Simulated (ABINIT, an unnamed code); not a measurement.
**AlBiO3 (R3c): bands and cutoff in G0W0 with ABINIT**

What does each rung of G0W0 on AlBiO3 (R3c) cost, and what does it buy?

Method: LDA and many-body steps on it, plane waves, in ABINIT 10.8.3.

## 1. The starting structure

Symmetry: R3c, No. 161, trigonal system. The conventional cell has a = 5.415 Å, b = 5.415 Å, c = 13.429 Å, α = 90.00°, β = 90.00°, γ = 120.00°. Nearest to Al lie 6 O at 1.90 to 2.00 Å. Nearest to Bi lie 6 O at 2.35 to 2.48 Å. Nearest to O lie 2 Al at 1.90 to 2.00 Å and 2 Bi at 2.35 to 2.48 Å. Farther neighbours and most contacts between anions are not listed.

Coordinates:

```cif
data_structure
_symmetry_space_group_name_H-M 'R3c:H'
_symmetry_Int_Tables_number 161
_cell_length_a 5.4151
_cell_length_b 5.4151
_cell_length_c 13.4288
_cell_angle_alpha 90.000
_cell_angle_beta 90.000
_cell_angle_gamma 120.000
_cell_volume 341.03
loop_
_atom_site_label
_atom_site_type_symbol
_atom_site_symmetry_multiplicity
_atom_site_Wyckoff_symbol
_atom_site_fract_x
_atom_site_fract_y
_atom_site_fract_z
_atom_site_occupancy
Al1 Al 6 a 0.66667 0.33333 0.05472 1
Bi1 Bi 6 a 0.66667 0.33333 0.32775 1
O1 O 18 b 0.88805 0.67677 0.12690 1
```

The cell and positions are those that the Materials Project relaxed with its own functionals (PBE, PBE+U or r2SCAN), kept fixed. Spin-orbit coupling is left out unless a step names it.

## 2. Empty states on the mesh, 2×2×2 mesh, 250 bands

This step: ABINIT 10.8.3; DFT, LDA, plane waves, norm-conserving pseudopotentials.

The sums over transitions need many empty states on a uniform mesh; this step solves for them.

File run.abi:

```
acell 3*1.0 Angstrom
rprim 
  2.707567034593 1.563214556293 4.476274562592
  -2.707567034593 1.563214556293 4.476274562592
  0.000000000000 -3.126429112520 4.476274562616
ntypat 3
znucl 13 83 8
natom 10
typat 1 1 2 2 3 3 3 3 3 3
xred 
  0.278610000000 0.278610000000 0.278610000000
  0.778610000000 0.778610000000 0.778610000000
  0.005585000000 0.005585000000 0.005585000000
  0.505585000000 0.505585000000 0.505585000000
  0.549875000000 0.084381000000 0.985051000000
  0.049875000000 0.485051000000 0.584381000000
  0.985051000000 0.549875000000 0.084381000000
  0.485051000000 0.584381000000 0.049875000000
  0.584381000000 0.049875000000 0.485051000000
  0.084381000000 0.985051000000 0.549875000000
pp_dirpath "pseudos"
pseudos "Al.upf, Bi.upf, O.upf"
ecut 42
ngkpt 2 2 2
nshiftk 1
shiftk 0 0 0
kptopt 1
chksymbreak 0
iscf -2
irdden 1
istwfk *1
nband 250
nbdbuf 22
tolwfr 1e-09
nstep 60
prtvol 0
indata_prefix "in"
outdata_prefix "out"
tmpdata_prefix "tmp"
```

The run is started by

```bash
$ OMP_NUM_THREADS=1 mpirun -n 4 abinit run.abi > log
```

Numbers of over 12 decimals in the logs are rounded to 6 here.

The log of the run:

```text
.Version 10.8.3 of ABINIT. v10.8.2 released Aug 2026.

 Symmetries : space group R3 c (#161); Bravais hR (rhombohedral)
[... echo of the input left out ...]
== DATASET  1 ==================================================================
-   mpi_nproc: 4, omp_nthreads: 1 (-1 if OMP is not activated)

--- !DatasetInfo
iteration_state: {dtset: 1, }
dimensions: {natom: 10, nkpt: 4, mband: 250, nsppol: 1, nspinor: 1, nspden: 1, mpw: 9984, }
cutoff_energies: {ecut:  42.0, pawecutdg:  -1.0, }
[...]
2.94009    2.94009    2.96502    2.97120    2.97120    2.98115    3.01255    3.01255
   3.02429    3.05985    3.05991    3.06886    3.07610    3.08642    3.08740    3.10545
   3.10754    3.11941
 prteigrs : prtvol=0 or 1, do not print more k-points.

== END DATASET(S) ==============================================================
================================================================================

 -outvars: echo values of variables after computation  --------
            nband         250
             nkpt           4
          spgroup         161
 [... the other variables as echoed above ...]

 Calculation completed.
```

Wall time 2.3 min (4 MPI ranks of Arm Neoverse V1, shared host); peak memory 0.53 GiB.

Numbers from this step:

- gap: 2.979 eV
- k of the valence top: 0.5, 0.5, 0
- k of the conduction bottom: 0.5, 0.5, 0
- least direct gap: 2.979 eV
- k points computed: 4
- lowest point of the top converged band, above the valence top: 69.3371 eV

On this mesh the gap is 2.979 eV.

The density comes from a self-consistent run that is not shown.

## 3. Screening, 2×2×2 mesh, 67 bands, screening to 62.6 eV

The RPA dielectric matrix is built and inverted for each q.

This step: RPA screening on LDA, plane waves, norm-conserving pseudopotentials.

run.abi, as its differences from that of step 2:

```diff
@@ -28,10 +28,11 @@
 chksymbreak 0
-iscf -2
-irdden 1
 istwfk *1
-nband 250
-nbdbuf 22
-tolwfr 1e-09
-nstep 60
-prtvol 0
+occopt 1
+irdwfk 1
+optdriver 3
+nband 67
+ecuteps 2.3
+inclvkb 2
+awtr 1
+symchi 1
 indata_prefix "in"
```

The log of the run:

```text
.Version 10.8.3 of ABINIT. v10.8.2 released Aug 2026.

 Symmetries : space group R3 c (#161); Bravais hR (rhombohedral)
[... echo of the input left out ...]
== DATASET  1 ==================================================================
-   mpi_nproc: 4, omp_nthreads: 1 (-1 if OMP is not activated)

--- !DatasetInfo
iteration_state: {dtset: 1, }
dimensions: {natom: 10, nkpt: 4, mband: 67, nsppol: 1, nspinor: 1, nspden: 1, mpw: 9984, }
cutoff_energies: {ecut:  42.0, pawecutdg:  -1.0, }
electrons: {nelect:   8.80000000E+01, charge:   0.00000000E+00, occopt:   1.00000000E+00, tsmear:   1.00000000E-02, }

 SCREENING: Calculation of the susceptibility and dielectric matrices

 Based on a program developped by R.W. Godby, V. Olevano, G. Onida, and L. Reining.
 Incorporated in ABINIT by V. Olevano, G.-M. Rignanese, and M. Torrent.
.Using double precision arithmetic ; gwpc =  8

[... cell and pseudopotentials left out ...]
--------------------------------------------------------------------------------

 ==== K-mesh for the wavefunctions ====
 Number of points in the irreducible wedge :     4
[... list of points left out ...]
 Together with  6 symmetry operations and time-reversal symmetry
 yields     8 points in the full Brillouin Zone.

 ==== Q-mesh for the screening function ====
 Number of points in the irreducible wedge :     4
[... list of points left out ...]
 Together with  6 symmetry operations and time-reversal symmetry
 yields     8 points in the full Brillouin Zone.

 setmesh: FFT mesh size selected  =    40x   40x   40
          total number of points  =        64000

 vcoul_init : cutoff-mode = AUXILIARY_FUNCTION
 q-points for optical limit:   1
     1)      0.000010    0.000020    0.000030

- screening: taking advantage of time-reversal symmetry
- Maximum band index for partially occupied states nbvw = 44
- Remaining bands to be divided among processors   nbcw = 23
- Number of bands treated by each node ~5

 Number of electrons calculated from density =   88.0000; Expected =   88.0000
 average of density, n =  0.114715
 r_s =    1.2767
 omega_plasma =   32.6712 [eV]

 calculating chi0 at frequencies [eV] :
  1    0.000000E+00    0.000000E+00
  2    0.000000E+00    3.267125E+01

--------------------------------------------------------------------------------
  q-point number  1        q = ( 0.000000, 0.000000, 0.000000) [r.l.u.]
--------------------------------------------------------------------------------
[... chi0 elements left out ...]
 For q-point:  0.000010 0.000020 0.000030
  dielectric constant =   7.5604
  dielectric constant without local fields =   8.1561

  Average fulfillment of the sum rule on Im[epsilon] for q-point    1 :     15.05  [%]
[... wings left out ...]
  q-point number  2        q = ( 0.500000, 0.000000, 0.000000) [r.l.u.]
--------------------------------------------------------------------------------
[... chi0 elements left out ...]
  Average fulfillment of the sum rule on Im[epsilon] for q-point    2 :     21.91  [%]

 [... 2 further q-points ...]
```

Elapsed: 21 s, on 4 MPI ranks; peak memory 1.5 GiB; 83 s of CPU time.

This step gave:

| Property | Result |
| --- | --- |
| ε∞ with local fields, on this mesh, along the program's q direction | 7.560 |
| the same without local fields | 8.156 |
| plasma frequency | 32.67 eV |
| plane waves in the screening matrix | 137 |

Local fields lower ε∞ by 7 %. On a Γ-centred mesh this coarse the value itself is usually too large, while a short band sum pulls it down.

## 4. 67 bands, 62.6 eV

The self-energy is evaluated for the states that the input lists, and the levels follow from it, in one-shot runs by the linearised quasiparticle equation.

This step: G0W0 on LDA, plane waves, norm-conserving pseudopotentials.

run.abi, as its differences from that of step 3:

```diff
@@ -31,8 +31,17 @@
 irdwfk 1
-optdriver 3
+optdriver 4
 nband 67
+gwcalctyp 0
+ecutsigx 42
+symsigma 1
+nkptgw 2
+kptgw 
+  0.5000000000 0.5000000000 0.0000000000
+  0.0000000000 0.0000000000 0.0000000000
+bdgw 
+  43 46
+  42 46
 ecuteps 2.3
-inclvkb 2
-awtr 1
-symchi 1
+irdscr 1
+ppmodel 1
 indata_prefix "in"
```

The log of the run:

```text
.Version 10.8.3 of ABINIT. v10.8.2 released Aug 2026.

 Symmetries : space group R3 c (#161); Bravais hR (rhombohedral)
[... echo of the input left out ...]
== DATASET  1 ==================================================================
-   mpi_nproc: 4, omp_nthreads: 1 (-1 if OMP is not activated)

--- !DatasetInfo
iteration_state: {dtset: 1, }
dimensions: {natom: 10, nkpt: 4, mband: 67, nsppol: 1, nspinor: 1, nspden: 1, mpw: 9984, }
cutoff_energies: {ecut:  42.0, pawecutdg:  -1.0, }
electrons: {nelect:   8.80000000E+01, charge:   0.00000000E+00, occopt:   1.00000000E+00, tsmear:   1.00000000E-02, }

 SIGMA: Calculation of the GW corrections

 Based on a program developped by R.W. Godby, V. Olevano, G. Onida, and L. Reining.
 Incorporated in ABINIT by V. Olevano, G.-M. Rignanese, and M. Torrent.
.Using double precision arithmetic ; gwpc =  8

[... cell and pseudopotentials left out ...]
--------------------------------------------------------------------------------

 ==== K-mesh for the wavefunctions ====
 Number of points in the irreducible wedge :     4
[... list of points left out ...]
 Together with  6 symmetry operations and time-reversal symmetry
 yields     8 points in the full Brillouin Zone.

 ==== Q-mesh for screening function ====
 Number of points in the irreducible wedge :     4
[... list of points left out ...]
 Together with  6 symmetry operations and time-reversal symmetry
 yields     8 points in the full Brillouin Zone.

 vcoul_init : cutoff-mode = AUXILIARY_FUNCTION
 q-points for optical limit:   1
     1)      0.000010    0.000020    0.000030
 setmesh: FFT mesh size selected  =    64x   64x   64
          total number of points  =       262144

 Number of electrons calculated from density =   88.0000; Expected =   88.0000
 average of density, n =  0.114715
 r_s =    1.2767
 omega_plasma =   32.6712 [eV]

 === KS Band Gaps ===
  >>>> For spin  1
   Minimum direct gap =   2.9794 [eV], located at k-point      :   0.5000  0.5000  0.0000
   Fundamental gap    =   2.9794 [eV], Top of valence bands at :   0.5000  0.5000  0.0000
                                       Bottom of conduction at :   0.5000  0.5000  0.0000
 SIGMA fundamental parameters:
 PLASMON POLE MODEL  1
 number of plane-waves for SigmaX                 9913
 number of plane-waves for SigmaC and W            137
 number of plane-waves for wavefunctions          9913
 number of bands                                    67
 number of independent spin polarizations            1
 number of spinorial components                      1
 number of k-points in IBZ                           4
 number of q-points in IBZ                           4
 number of symmetry operations                       6
 number of k-points in BZ                            8
 number of q-points in BZ                            8
 number of frequencies for dSigma/dE                 9
 frequency step for dSigma/dE [eV]                0.25
 number of omega for Sigma on real axis              0
 max omega for Sigma on real axis  [eV]           0.00
 zcut for avoiding poles [eV]                     0.10

 EPSILON^-1 parameters (SCR file):
 dimension of the eps^-1 matrix on file            137
 dimension of the eps^-1 matrix used               137
 number of plane-waves for wavefunctions          9913
 number of bands                                    67
 number of q-points in IBZ                           4
 number of frequencies                               2
 number of real frequencies                          1
 number of imag frequencies                          1

 matrix elements of self-energy operator (all in [eV])

 Perturbative Calculation

--- !SelfEnergy_ee
iteration_state: {dtset: 1, }
kpoint     : [   0.500,    0.500,    0.000, ]
spin       : 1
KS_gap     :    2.979
QP_gap     :    4.282
Delta_QP_KS:    1.303
data: !SigmaeeData |
     Band     E0 <VxcDFT>   SigX SigC(E0)      Z dSigC/dE  Sig(E)    E-E0       E
       43   7.073 -19.255 -23.644   4.958   0.771  -0.296 -18.817   0.439   7.512
       44   7.675 -19.286 -22.774   4.299   0.785  -0.274 -18.650   0.636   8.311
       45  10.654 -14.413 -10.190  -1.906   0.837  -0.195 -12.474   1.938  12.593
       46  12.364 -13.689  -8.621  -2.267   0.843  -0.186 -11.326   2.363  14.726

--- !SelfEnergy_ee
iteration_state: {dtset: 1, }
kpoint     : [   0.000,    0.000,    0.000, ]
spin       : 1
KS_gap     :    6.254
QP_gap     :    8.359
Delta_QP_KS:    2.105
data: !SigmaeeData |
     Band     E0 <VxcDFT>   SigX SigC(E0)      Z dSigC/dE  Sig(E)    E-E0       E
       42   7.407 -19.937 -24.560   5.160   0.767  -0.303 -19.525   0.412   7.819
       43   7.407 -19.937 -24.560   5.160   0.767  -0.303 -19.525   0.412   7.819
       44   7.558 -19.529 -23.909   4.933   0.771  -0.297 -19.103   0.426   7.984
       45  13.812 -15.512 -10.176  -2.290   0.831  -0.204 -12.982   2.531  16.342
       46  13.812 -15.512 -10.176  -2.290   0.831  -0.204 -12.982   2.531  16.342

== END DATASET(S) ==============================================================
================================================================================

 -outvars: echo values of variables after computation  --------
           etotal      0.0000000000E+00
            nband          67
             nkpt           4
          spgroup         161
 [... the other variables as echoed above ...]

 Calculation completed.
```

The job ended after 6.3 s (4 MPI ranks; peak memory 1.1 GiB).

Numbers from this step:

* G0W0 gap on the points computed: 4.282 eV
* starting gap on the mesh: 2.979 eV
* k of the valence top: 0.5, 0.5, 0
* k of the conduction bottom: 0.5, 0.5, 0
* Z at the valence top: 0.785
* Z at the conduction bottom: 0.837
* least direct G0W0 gap on the computed points: 4.282 eV

The gap on the mesh goes from 2.98 eV to 4.28 eV, a correction of +1.30 eV.

## 5. Screening, 2×2×2 mesh, 119 bands, screening to 114.3 eV

This step: RPA screening on LDA, plane waves, norm-conserving pseudopotentials.

run.abi, as its differences from that of step 4:

```diff
@@ -31,17 +31,8 @@
 irdwfk 1
-optdriver 4
-nband 67
-gwcalctyp 0
-ecutsigx 42
-symsigma 1
-nkptgw 2
-kptgw 
-  0.5000000000 0.5000000000 0.0000000000
-  0.0000000000 0.0000000000 0.0000000000
-bdgw 
-  43 46
-  42 46
-ecuteps 2.3
-irdscr 1
-ppmodel 1
+optdriver 3
+nband 119
+ecuteps 4.2
+inclvkb 2
+awtr 1
+symchi 1
 indata_prefix "in"
```

The log of the run:

```text
.Version 10.8.3 of ABINIT. v10.8.2 released Aug 2026.

 Symmetries : space group R3 c (#161); Bravais hR (rhombohedral)
[... echo of the input left out ...]
== DATASET  1 ==================================================================
-   mpi_nproc: 4, omp_nthreads: 1 (-1 if OMP is not activated)

--- !DatasetInfo
iteration_state: {dtset: 1, }
dimensions: {natom: 10, nkpt: 4, mband: 119, nsppol: 1, nspinor: 1, nspden: 1, mpw: 9984, }
cutoff_energies: {ecut:  42.0, pawecutdg:  -1.0, }
electrons: {nelect:   8.80000000E+01, charge:   0.00000000E+00, occopt:   1.00000000E+00, tsmear:   1.00000000E-02, }

 SCREENING: Calculation of the susceptibility and dielectric matrices

 Based on a program developped by R.W. Godby, V. Olevano, G. Onida, and L. Reining.
 Incorporated in ABINIT by V. Olevano, G.-M. Rignanese, and M. Torrent.
.Using double precision arithmetic ; gwpc =  8

[... cell and pseudopotentials left out ...]
--------------------------------------------------------------------------------

 ==== K-mesh for the wavefunctions ====
 Number of points in the irreducible wedge :     4
[... list of points left out ...]
 Together with  6 symmetry operations and time-reversal symmetry
 yields     8 points in the full Brillouin Zone.

 ==== Q-mesh for the screening function ====
 Number of points in the irreducible wedge :     4
[... list of points left out ...]
 Together with  6 symmetry operations and time-reversal symmetry
 yields     8 points in the full Brillouin Zone.

 setmesh: FFT mesh size selected  =    40x   40x   40
          total number of points  =        64000

 vcoul_init : cutoff-mode = AUXILIARY_FUNCTION
 q-points for optical limit:   1
     1)      0.000010    0.000020    0.000030

- screening: taking advantage of time-reversal symmetry
- Maximum band index for partially occupied states nbvw = 44
- Remaining bands to be divided among processors   nbcw = 75
- Number of bands treated by each node ~18

 Number of electrons calculated from density =   88.0000; Expected =   88.0000
 average of density, n =  0.114715
 r_s =    1.2767
 omega_plasma =   32.6712 [eV]

 calculating chi0 at frequencies [eV] :
  1    0.000000E+00    0.000000E+00
  2    0.000000E+00    3.267125E+01

--------------------------------------------------------------------------------
  q-point number  1        q = ( 0.000000, 0.000000, 0.000000) [r.l.u.]
--------------------------------------------------------------------------------
[... chi0 elements left out ...]
 For q-point:  0.000010 0.000020 0.000030
  dielectric constant =   7.6080
  dielectric constant without local fields =   8.4436

  Average fulfillment of the sum rule on Im[epsilon] for q-point    1 :     40.56  [%]
[... wings left out ...]
  q-point number  2        q = ( 0.500000, 0.000000, 0.000000) [r.l.u.]
--------------------------------------------------------------------------------
[... chi0 elements left out ...]
  Average fulfillment of the sum rule on Im[epsilon] for q-point    2 :     48.55  [%]

 [... 2 further q-points ...]
```

The job ended after 61 s (4 MPI ranks; peak memory 1.8 GiB; 4.1 min of CPU time).

This step gave:

* ε∞ with local fields, on this mesh, along the program's q direction: 7.608
* the same without local fields: 8.444
* plasma frequency: 32.67 eV
* plane waves in the screening matrix: 331

[end of part 1 of 2]

[Paths, hosts, dates, memory and timing lines, banners, echoed tables and standing remarks are left out of the program output.]

[Logs are printed without paths, hosts, clocks, repeated set-up lines and the standing remarks that a program may print on its own settings, such as how far it seeks lower states.]

[Runs of the session that timed out or met a known fault of the program may be left out.]

[Hosts, paths, dates, database ids (printed as entryN), source tags and the programs' standing remarks are cut or masked in the printed files.]

[G0W0 gaps are taken among the corrected bands and points alone; a level outside them can change the order at an edge.]

[Where the unnamed code stands beside ABINIT at settings called matched, ABINIT's density can come from a denser mesh and the files from another edition; pairs whose starting gaps differed by over 0.03 eV were left out, so agreement reads better than it is.]
